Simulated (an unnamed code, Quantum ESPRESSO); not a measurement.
# AlP (P6_3mc): Raman and infrared activity, part 2 of 3

Aim: Raman and infrared lines of AlP (P6_3mc).

Quantum ESPRESSO 8.0 development, patched; DFT LDA, scalar-relativistic, plane waves, PseudoDojo norm-conserving pseudopotentials.

So far. Step 2 (A probe with smearing): A gap of 1.8 eV opens on this mesh, so the crystal is taken as an insulator; the start stands at -2.2 GPa. Step 4 (Self-consistent run for the response): The cell stands at -0.0097 GPa, close enough for phonons. The relaxed cell has a = 3.829, c = 6.289 Å (conventional setting).

**5. Linear response at Γ**

At q = 0 one unit cell holds all displacements; symmetry groups them into irreducible representations that are solved one by one. The response to a field gives ε∞ and the Born charges, which polar modes need. Third-order response adds the Raman tensors.

Contents of ph.in:

```
phonons
 &inputph
    prefix='x',
    outdir='./tmp',
    fildyn='g.dyn',
    tr2_ph=1.0d-18,
    epsil=.true.,
    lraman=.true.,
    elop=.true.,
 /
0.000000000000 0.000000000000 0.000000000000
```

The run is started by

```
$ OMP_NUM_THREADS=1 mpirun -n 4 ph.x -nk 4 -in ph.in > ph.out
```

The log of the run:

```text
[banners, grids, parts of the stress and lines that vanish by symmetry left out]
[banner, memory and clock lines left out]
Program PHONON v.8.0dev

[...]
(   1q-points):
[...]
Exchange-correlation= PW
                           (   1   4   0   0   0   0   0)
[...]
kinetic-energy cut-off    =      36.0000  Ry
     charge density cut-off    =     144.0000  Ry
     convergence threshold     =      1.0E-18
[...]
Exchange-correlation= PW
                           (   1   4   0   0   0   0   0)
[...]
q = (   0.0000000   0.0000000   0.0000000 )
     13 Sym.Ops. (with q -> -q+G )
     G cutoff =  191.0179  (  15699 G-vectors)     FFT grid: ( 27, 27, 48)
     number of k points=    36
[...]
Mode symmetry, C_6v (6mm)  point group:
[...]
Dielectric constant
[...]
End of electric fields calculation
          Dielectric constant in cartesian axis
          (       8.386125870       0.000000000       0.000000000 )
          (       0.000000000       8.386125870       0.000000000 )
          (       0.000000000       0.000000000       8.550184665 )
          Effective charges (d Force / dE) in cartesian axis without acoustic sum rule applied (asr)
           atom    1  Al    Mean Z*:        2.20099
      Ex  (        2.14224       -0.00000       -0.00000 )
      Ey  (       -0.00000        2.14224        0.00000 )
      Ez  (        0.00000        0.00000        2.31849 )
           atom    2  Al    Mean Z*:        2.20099
      Ex  (        2.14224       -0.00000        0.00000 )
      Ey  (        0.00000        2.14224        0.00000 )
      Ez  (       -0.00000       -0.00000        2.31849 )
           atom    3  P     Mean Z*:       -2.20723
      Ex  (       -2.16172       -0.00000        0.00000 )
      Ey  (       -0.00000       -2.16172       -0.00000 )
      Ez  (        0.00000       -0.00000       -2.29824 )
           atom    4  P     Mean Z*:       -2.20723
      Ex  (       -2.16172       -0.00000        0.00000 )
      Ey  (       -0.00000       -2.16172       -0.00000 )
      Ez  (        0.00000       -0.00000       -2.29824 )
          Effective charges Sum: Mean:       -0.01248
[...]
Effective charges (d Force / dE) in cartesian axis with asr applied:
           atom    1  Al    Mean Z*:        2.20411
[...]
atom    2  Al    Mean Z*:        2.20411
[...]
atom    3  P     Mean Z*:       -2.20411
[...]
atom    4  P     Mean Z*:       -2.20411
[...]
Dielectric constant from finite-differences
          (       8.385958548      -0.000000000       0.000000000 )
          (      -0.000000000       8.385958548      -0.000000000 )
          (       0.000000000      -0.000000000       8.550107181 )
[...]
(       0.000000000       0.000000000     -12.593783882 )
          (       0.000000000       0.000000000       0.000000000 )
          (     -12.593783882       0.000000000       0.000000000 )
          (       0.000000000       0.000000000       0.000000000 )
          (       0.000000000      -0.000000000     -12.593783882 )
          (       0.000000000     -12.593783882       0.000000000 )
          (     -12.593783882       0.000000000       0.000000000 )
          (       0.000000000     -12.593783882       0.000000000 )
[...]
(       0.000000000       0.123144276      -0.186061539 )
          (      -0.000000000      -0.186061539      -0.000000000 )
          (      -0.206306201       0.000000000       0.000000000 )
          (       0.000000000      -0.206306201       0.000000000 )
          (       0.000000000       0.000000000       0.672907294 )
[...]
Representation #   1 mode #   1
[...]
End of self-consistent calculation
     Convergence has been achieved
     Representation #   2 mode #   2
[...]
End of self-consistent calculation
     Convergence has been achieved
     Representation #   3 mode #   3
[...]
End of self-consistent calculation
     Convergence has been achieved
     Representation #   4 mode #   4
[...]
End of self-consistent calculation
     Convergence has been achieved
     Representation #   5 modes #   5   6
[...]
End of self-consistent calculation
     Convergence has been achieved
     Representation #   6 modes #   7   8
[...]
End of self-consistent calculation
     Convergence has been achieved
     Representation #   7 modes #   9  10
[...]
End of self-consistent calculation
     Convergence has been achieved
     Representation #   8 modes #  11  12
[...]
End of self-consistent calculation
     Convergence has been achieved
[...]
Dielectric constant in cartesian axis
          (       8.386125870       0.000000000       0.000000000 )
          (       0.000000000       8.386125870       0.000000000 )
          (       0.000000000       0.000000000       8.550184665 )
          Effective charges (d Force / dE) in cartesian axis without acoustic sum rule applied (asr)
           atom    1  Al    Mean Z*:        2.20099
      Ex  (        2.14224       -0.00000       -0.00000 )
      Ey  (       -0.00000        2.14224        0.00000 )
      Ez  (        0.00000        0.00000        2.31849 )
           atom    2  Al    Mean Z*:        2.20099
      Ex  (        2.14224       -0.00000        0.00000 )
      Ey  (        0.00000        2.14224        0.00000 )
      Ez  (       -0.00000       -0.00000        2.31849 )
           atom    3  P     Mean Z*:       -2.20723
      Ex  (       -2.16172       -0.00000        0.00000 )
      Ey  (       -0.00000       -2.16172       -0.00000 )
      Ez  (        0.00000       -0.00000       -2.29824 )
           atom    4  P     Mean Z*:       -2.20723
      Ex  (       -2.16172       -0.00000        0.00000 )
      Ey  (       -0.00000       -2.16172       -0.00000 )
      Ez  (        0.00000       -0.00000       -2.29824 )
          Effective charges Sum: Mean:       -0.01248
[...]
Effective charges (d Force / dE) in cartesian axis with asr applied:
           atom    1  Al    Mean Z*:        2.20411
[...]
atom    2  Al    Mean Z*:        2.20411
[...]
atom    3  P     Mean Z*:       -2.20411
[...]
atom    4  P     Mean Z*:       -2.20411
[...]
q = (    0.000000000   0.000000000   0.000000000 )
[...]
freq (    1) =      -0.024565 [THz] =      -0.819403 [cm-1]
     freq (    2) =      -0.016409 [THz] =      -0.547342 [cm-1]
     freq (    3) =      -0.016409 [THz] =      -0.547342 [cm-1]
     freq (    4) =       3.004121 [THz] =     100.206686 [cm-1]
     freq (    5) =       3.004121 [THz] =     100.206686 [cm-1]
     freq (    6) =      10.069307 [THz] =     335.875942 [cm-1]
     freq (    7) =      11.982373 [THz] =     399.688954 [cm-1]
     freq (    8) =      12.763962 [THz] =     425.759943 [cm-1]
     freq (    9) =      12.763962 [THz] =     425.759943 [cm-1]
     freq (   10) =      13.013749 [THz] =     434.091925 [cm-1]
     freq (   11) =      13.186738 [THz] =     439.862241 [cm-1]
     freq (   12) =      13.186738 [THz] =     439.862241 [cm-1]
[...]
Mode symmetry, C_6v (6mm)  point group:
     freq (   1-   1) =         -0.8  [cm-1]   --> A_1             I+R
     freq (   2-   3) =         -0.5  [cm-1]   --> E_1             I+R
     freq (   4-   5) =        100.2  [cm-1]   --> E_2             R
     freq (   6-   6) =        335.9  [cm-1]   --> B_1
     freq (   7-   7) =        399.7  [cm-1]   --> B_1
     freq (   8-   9) =        425.8  [cm-1]   --> E_2             R
     freq (  10-  10) =        434.1  [cm-1]   --> A_1             I+R
     freq (  11-  12) =        439.9  [cm-1]   --> E_1             I+R
```

Read from the output:

| Quantity | Value |
| --- | --- |
| miss of the charge sum rule | 0.04050 e |
| largest acoustic frequency at the zone centre before the sum rule | -0.82 cm⁻¹ |
| highest optical zone-centre mode (no LO-TO term) | 439.9 cm⁻¹ |
| lowest optical zone-centre mode | 100.2 cm⁻¹ |
| mean high-frequency dielectric constant | 8.441 |
| largest Born charge in size (third of the trace) | 2.207 e |

Born charge (rows field, columns displacement), before the sum rule (e), principal values of the symmetric part by kind of site:

```
atom  atoms with these values    low  middle   high   mean
 Al1                        2   2.14    2.14   2.32   2.20
  P3                        2  -2.30   -2.16  -2.16  -2.21
```

In full for Al1:

```
2.14 0.00 0.00
0.00 2.14 0.00
0.00 0.00 2.32
```

High-frequency dielectric tensor:

```
8.39 0.00 0.00
0.00 8.39 0.00
0.00 0.00 8.55
```

The acoustic modes at Γ come out as far as 0.8 cm⁻¹ from zero, where they should vanish, a small numerical error; the Born charges miss their sum rule by 0.041 e, which is fair.

**6. Modes with the sum rule**

A rigid shift of the crystal must cost nothing, but grids and finite bases break this; the acoustic sum rule is imposed before the matrix is diagonalised again. With Born charges the intensities follow, and the static dielectric tensor.

Contents of dynmat.in:

```
 &input
    fildyn='g.dyn',
    asr='crystal',
    fileig='dynmat.eig',
    lperm=.true.,
 /
```

The run is started by

```
$ dynmat.x -in dynmat.in > dynmat.out
```

The log of the run:

```text
[banner, memory and clock lines left out]
Program DYNMAT v.8.0dev

     Reading Dynamical Matrix from file g.dyn
     ...Force constants read
     ...epsilon and Z* read
     ...Raman cross sections read
     Acoustic Sum Rule: || Z*(ASR) - Z*(orig)|| =    3.419172E-02
     Acoustic Sum Rule: ||dyn(ASR) - dyn(orig)||=    2.707083E-06
     A direction for q was not specified:TO-LO splitting will be absent

     Polarizability (A^3 units)
     multiply by 0.287334 for Clausius-Mossotti correction (not under assume_isolated = 'mt')
        46.948681    0.000000    0.000000
         0.000000   46.948681    0.000000
         0.000000    0.000000   47.991493

     IR activities are in (D/A)^2/amu units
     Raman activities are in A^4/amu units
     multiply Raman by 0.006816 for Clausius-Mossotti correction (not under assume_isolated = 'mt')

# mode   [cm-1]    [THz]      IR          Raman   depol.fact
    1     -0.00   -0.0000    0.0000         0.0068    0.1200
    2      0.00    0.0000    0.0000         0.0092    0.0793
    3      0.00    0.0000    0.0000         0.0019    0.7490
    4    100.21    3.0041    0.0000         0.4857    0.7500
    5    100.21    3.0041    0.0000         0.4857    0.7500
    6    335.88   10.0693    0.0000         0.0000    0.6808
    7    399.69   11.9824    0.0000         0.0000    0.6678
    8    425.76   12.7640    0.0000        10.5885    0.7500
    9    425.76   12.7640    0.0000        10.5885    0.7500
   10    434.09   13.0137   17.0506       114.8883    0.6691
   11    439.86   13.1867   14.8186        14.9091    0.7500
   12    439.86   13.1867   14.8186        14.9091    0.7500

Electronic dielectric permittivity tensor (relative, adimensional)
         8.386126    0.000000    0.000000
         0.000000    8.386126    0.000000
         0.000000    0.000000    8.550185

 ... with zone-center polar mode contributions
        10.431212    0.000000   -0.000000
         0.000000   10.431212    0.000000
        -0.000000    0.000000   10.966274

 )
[end of the log left out, with the tail of the file of modes that dynmat.x writes under the same name]
```

This step gave:

| Quantity | Value |
| --- | --- |
| mean static dielectric constant | 10.61 |

Unit eigenvectors of the mass-weighted matrix after the sum rule; no LO-TO term. The modes at Γ (shares of kinetic energy by element, %):

| mode | frequency (cm⁻¹) | symmetry | Al % | P % |
| --- | --- | --- | --- | --- |
| 1 | 0.0 | acoustic | 47 | 53 |
| 2 | 0.0 | acoustic | 47 | 53 |
| 3 | 0.0 | acoustic | 47 | 53 |
| 4 | 100.2 | E2 | 47 | 53 |
| 5 | 100.2 | E2 | 47 | 53 |
| 6 | 335.9 | B1 | 32 | 68 |
| 7 | 399.7 | B1 | 68 | 32 |
| 8 | 425.8 | E2 | 53 | 47 |
| 9 | 425.8 | E2 | 53 | 47 |
| 10 | 434.1 | A1 | 53 | 47 |
| 11 | 439.9 | E1 | 53 | 47 |
| 12 | 439.9 | E1 | 53 | 47 |

Displacements in mode 5 (100.2 cm⁻¹), the largest set to 1:
```
Al1  0.61 -1.00  0.00
Al2 -0.61  1.00  0.00
P3  -0.61  0.99  0.00
P4   0.61 -0.99  0.00
```

Displacements in mode 12 (439.9 cm⁻¹), the largest set to 1:
```
Al1  1.00  0.99  0.00
Al2  1.00  0.99  0.00
P3  -0.87 -0.87  0.00
P4  -0.87 -0.87  0.00
```

Degenerate modes summed, no LO-TO term. Infrared lines, with heights relative to the strongest:

| position (cm⁻¹) | lines merged | label | IR intensity, relative |
| --- | --- | --- | --- |
| 100 | 2 | E2 | 0.0 |
| 336 | 1 | B1 | 0.0 |
| 400 | 1 | B1 | 0.0 |
| 426 | 2 | E2 | 0.0 |
| 434 | 1 | A1 | 58 |
| 440 | 2 | E1 | 100 |

Degenerate modes summed. Raman lines, with heights relative to the strongest:

```csv
position (cm⁻¹),lines merged,label,"Raman activity, relative"
100,2,E2,0.8
336,1,B1,0.0
400,1,B1,0.0
426,2,E2,18
434,1,A1,100
440,2,E1,26
```

Static dielectric tensor (ions relaxed, fixed cell):

```
10.43  0.00  0.00
 0.00 10.43  0.00
 0.00  0.00 10.97
```

The rule moves no optical mode by more than 0.1 cm⁻¹.

**7. Sum rules set otherwise (asr simple)**

The rule can be imposed in more than one way; the choices should agree where the raw error is small.

Contents of dynmat.in:

```
 &input
    fildyn='g.dyn',
    asr='simple',
    fileig='dynmat.eig',
    lperm=.true.,
 /
```

The run is started by

```
$ dynmat.x -in dynmat.in > dynmat.out
```

The log of the run:

```text
[banner, memory and clock lines left out]
Program DYNMAT v.8.0dev

     Reading Dynamical Matrix from file g.dyn
     ...Force constants read
     ...epsilon and Z* read
     ...Raman cross sections read
     A direction for q was not specified:TO-LO splitting will be absent

     Polarizability (A^3 units)
     multiply by 0.287334 for Clausius-Mossotti correction (not under assume_isolated = 'mt')
        46.948681    0.000000    0.000000
         0.000000   46.948681    0.000000
         0.000000    0.000000   47.991493

     IR activities are in (D/A)^2/amu units
     Raman activities are in A^4/amu units
     multiply Raman by 0.006816 for Clausius-Mossotti correction (not under assume_isolated = 'mt')

# mode   [cm-1]    [THz]      IR          Raman   depol.fact
    1     -0.00   -0.0000    0.0000         0.0019    0.7489
    2      0.00    0.0000    0.0000         0.0119    0.0553
    3      0.00    0.0000    0.0000         0.0041    0.2347
    4    100.21    3.0042    0.0000         0.4857    0.7500
    5    100.21    3.0042    0.0000         0.4857    0.7500
    6    335.88   10.0693    0.0000         0.0000    0.7500
    7    399.69   11.9824    0.0000         0.0000    0.6873
    8    425.76   12.7640    0.0000        10.5885    0.7500
    9    425.76   12.7640    0.0000        10.5885    0.7500
   10    434.09   13.0138   17.0506       114.8883    0.6691
   11    439.86   13.1867   14.8186        14.9091    0.7500
   12    439.86   13.1867   14.8186        14.9091    0.7500

Electronic dielectric permittivity tensor (relative, adimensional)
         8.386126    0.000000    0.000000
         0.000000    8.386126    0.000000
         0.000000    0.000000    8.550185

 ... with zone-center polar mode contributions
        10.431209   -0.000000    0.000000
        -0.000000   10.431209   -0.000000
         0.000000   -0.000000   10.966265

[end of the log left out, with the tail of the file of modes that dynmat.x writes under the same name]
```

Zone-centre frequencies as printed; negative means imaginary. Modes:

```csv
mode,frequency (cm⁻¹)
1,0
2,0
3,0
4,100.2
5,100.2
6,335.9
7,399.7
8,425.8
9,425.8
10,434.1
11,439.9
12,439.9
```

Against the first rule no mode moves by more than 0.1 cm⁻¹.

**8. Sum rules set otherwise: a sum rule for molecules or wires on a crystal**

This rule also removes rotations, which suits molecules and not a crystal; it is tried to see the harm.

Contents of dynmat.in:

```
 &input
    fildyn='g.dyn',
    asr='zero-dim',
    fileig='dynmat.eig',
    lperm=.true.,
 /
```

The run is started by

```
$ dynmat.x -in dynmat.in > dynmat.out
```

The log of the run:

```text
[banner, memory and clock lines left out]
Program DYNMAT v.8.0dev

     Reading Dynamical Matrix from file g.dyn
     ...Force constants read
     ...epsilon and Z* read
     ...Raman cross sections read
     Warning: this looks like a crystal, not a molecule in a box: use asr = 'crystal'
     Acoustic Sum Rule: || Z*(ASR) - Z*(orig)|| =    3.419172E-02
     Acoustic Sum Rule: ||dyn(ASR) - dyn(orig)||=    6.926311E-01
     Message from routine dynmat:
     WARNING: the charges keep any dipole. Ignore the strengths of the modes set to zero; with q typed a rigid rotation may get a frequency
     A direction for q was not specified:TO-LO splitting will be absent

     Polarizability (A^3 units)
     multiply by 0.287334 for Clausius-Mossotti correction (not under assume_isolated = 'mt')
        46.948681    0.000000    0.000000
         0.000000   46.948681    0.000000
         0.000000    0.000000   47.991493

     IR activities are in (D/A)^2/amu units
     Raman activities are in A^4/amu units
     multiply Raman by 0.006816 for Clausius-Mossotti correction (not under assume_isolated = 'mt')

# mode   [cm-1]    [THz]      IR          Raman   depol.fact
    1     -0.00   -0.0000    4.5574         9.3116    0.7500
    2     -0.00   -0.0000   10.4464        11.5571    0.7500
    3     -0.00   -0.0000    1.3266        10.6224    0.7500
    4     -0.00   -0.0000    0.1978         0.2345    0.7332
    5      0.00    0.0000    1.3306         1.4947    0.7440
    6      0.00    0.0000    0.9944         1.0120    0.7465
    7    100.33    3.0078    0.0085         0.6478    0.7500
    8    100.46    3.0117    0.0000         0.8214    0.7500
    9    359.54   10.7788    0.9243         2.7079    0.7500
   10    400.41   12.0041    0.0284         0.1466    0.7500
   11    434.09   13.0137   17.0506       114.8883    0.6691
   12    435.01   13.0414    9.8229        13.4287    0.7500

Electronic dielectric permittivity tensor (relative, adimensional)
         8.386126    0.000000    0.000000
         0.000000    8.386126    0.000000
         0.000000    0.000000    8.550185

 ... with zone-center polar mode contributions
         9.589192   -0.694591   -0.000000
        -0.694591    8.787148   -0.000000
        -0.000000   -0.000000   10.966274

[end of the log left out, with the tail of the file of modes that dynmat.x writes under the same name]
```

The run ended normally, but on settings that are not sound.

The fault: a sum rule for molecules or wires on a crystal; 3 optical modes are projected out to zero frequency, as if they were rotations, and the static dielectric tensor is spoilt.

For a crystal the rule has to be 'simple' or 'crystal'.

Zone-centre frequencies as printed; negative means imaginary. Modes:

```
mode  frequency (cm⁻¹)
   1                 0
   2                 0
   3                 0
   4                 0
   5                 0
   6                 0
   7             100.3
   8             100.5
   9             359.5
  10             400.4
  11             434.1
  12               435
```

**9. The LO-TO splitting (1 0 0)**

A longitudinal polar mode sets up a macroscopic field that stiffens it; the term hangs on the direction from which q goes to zero.

Contents of dynmat.in:

```
 &input
    fildyn='g.dyn',
    asr='crystal',
    fileig='dynmat.eig',
    q(1)=1.0,
    q(2)=0.0,
    q(3)=0.0,
 /
```

The run is started by

```
$ dynmat.x -in dynmat.in > dynmat.out
```

The log of the run:

```text
[banner, memory and clock lines left out]
Program DYNMAT v.8.0dev

     Reading Dynamical Matrix from file g.dyn
     ...Force constants read
     ...epsilon and Z* read
     ...Raman cross sections read
     Acoustic Sum Rule: || Z*(ASR) - Z*(orig)|| =    3.419172E-02
     Acoustic Sum Rule: ||dyn(ASR) - dyn(orig)||=    2.707083E-06

     Polarizability (A^3 units)
     multiply by 0.287334 for Clausius-Mossotti correction (not under assume_isolated = 'mt')
        46.948681    0.000000    0.000000
         0.000000   46.948681    0.000000
         0.000000    0.000000   47.991493

     IR activities are in (D/A)^2/amu units
     Raman activities are in A^4/amu units
     multiply Raman by 0.006816 for Clausius-Mossotti correction (not under assume_isolated = 'mt')

# mode   [cm-1]    [THz]      IR          Raman   depol.fact
    1     -0.00   -0.0000    0.0000         0.0140    0.0433
    2     -0.00   -0.0000    0.0000         0.0019    0.7477
    3      0.00    0.0000    0.0000         0.0020    0.6909
    4    100.21    3.0041    0.0000         0.4857    0.7500
    5    100.21    3.0041    0.0000         0.4857    0.7500
    6    335.88   10.0693    0.0000         0.0000    0.6339
    7    399.69   11.9824    0.0000         0.0000    0.7338
    8    425.76   12.7640    0.0000        10.5885    0.7500
    9    425.76   12.7640    0.0000        10.5885    0.7500
   10    434.09   13.0137   17.0506       114.8883    0.6691
   11    439.86   13.1867   14.8186        14.9091    0.7500
   12    490.57   14.7070   14.8186        14.9091    0.7500

[end of the log left out, with the tail of the file of modes that dynmat.x writes under the same name]
```

Read from the output:

```yaml
highest_mode_moved_by_the_lo_to_term: 490.6 cm⁻¹
```

Zone-centre frequencies as printed; negative means imaginary. Modes:

```csv
mode,frequency (cm⁻¹)
1,0
2,0
3,0
4,100.2
5,100.2
6,335.9
7,399.7
8,425.8
9,425.8
10,434.1
11,439.9
12,490.6
```

The field moves one mode, from 440 to 491 cm⁻¹; the others stay.

(Continued in part 3 of 3.)

[Host names and launcher messages were left out of these logs when they were recorded.]

[Logs are printed without paths, hosts, clocks, repeated set-up lines and the standing remarks that a program may print on its own settings, such as how far it seeks lower states.]

[Hosts, paths, dates, database ids (printed as entryN), source tags and the programs' standing remarks are cut or masked in the printed files.]
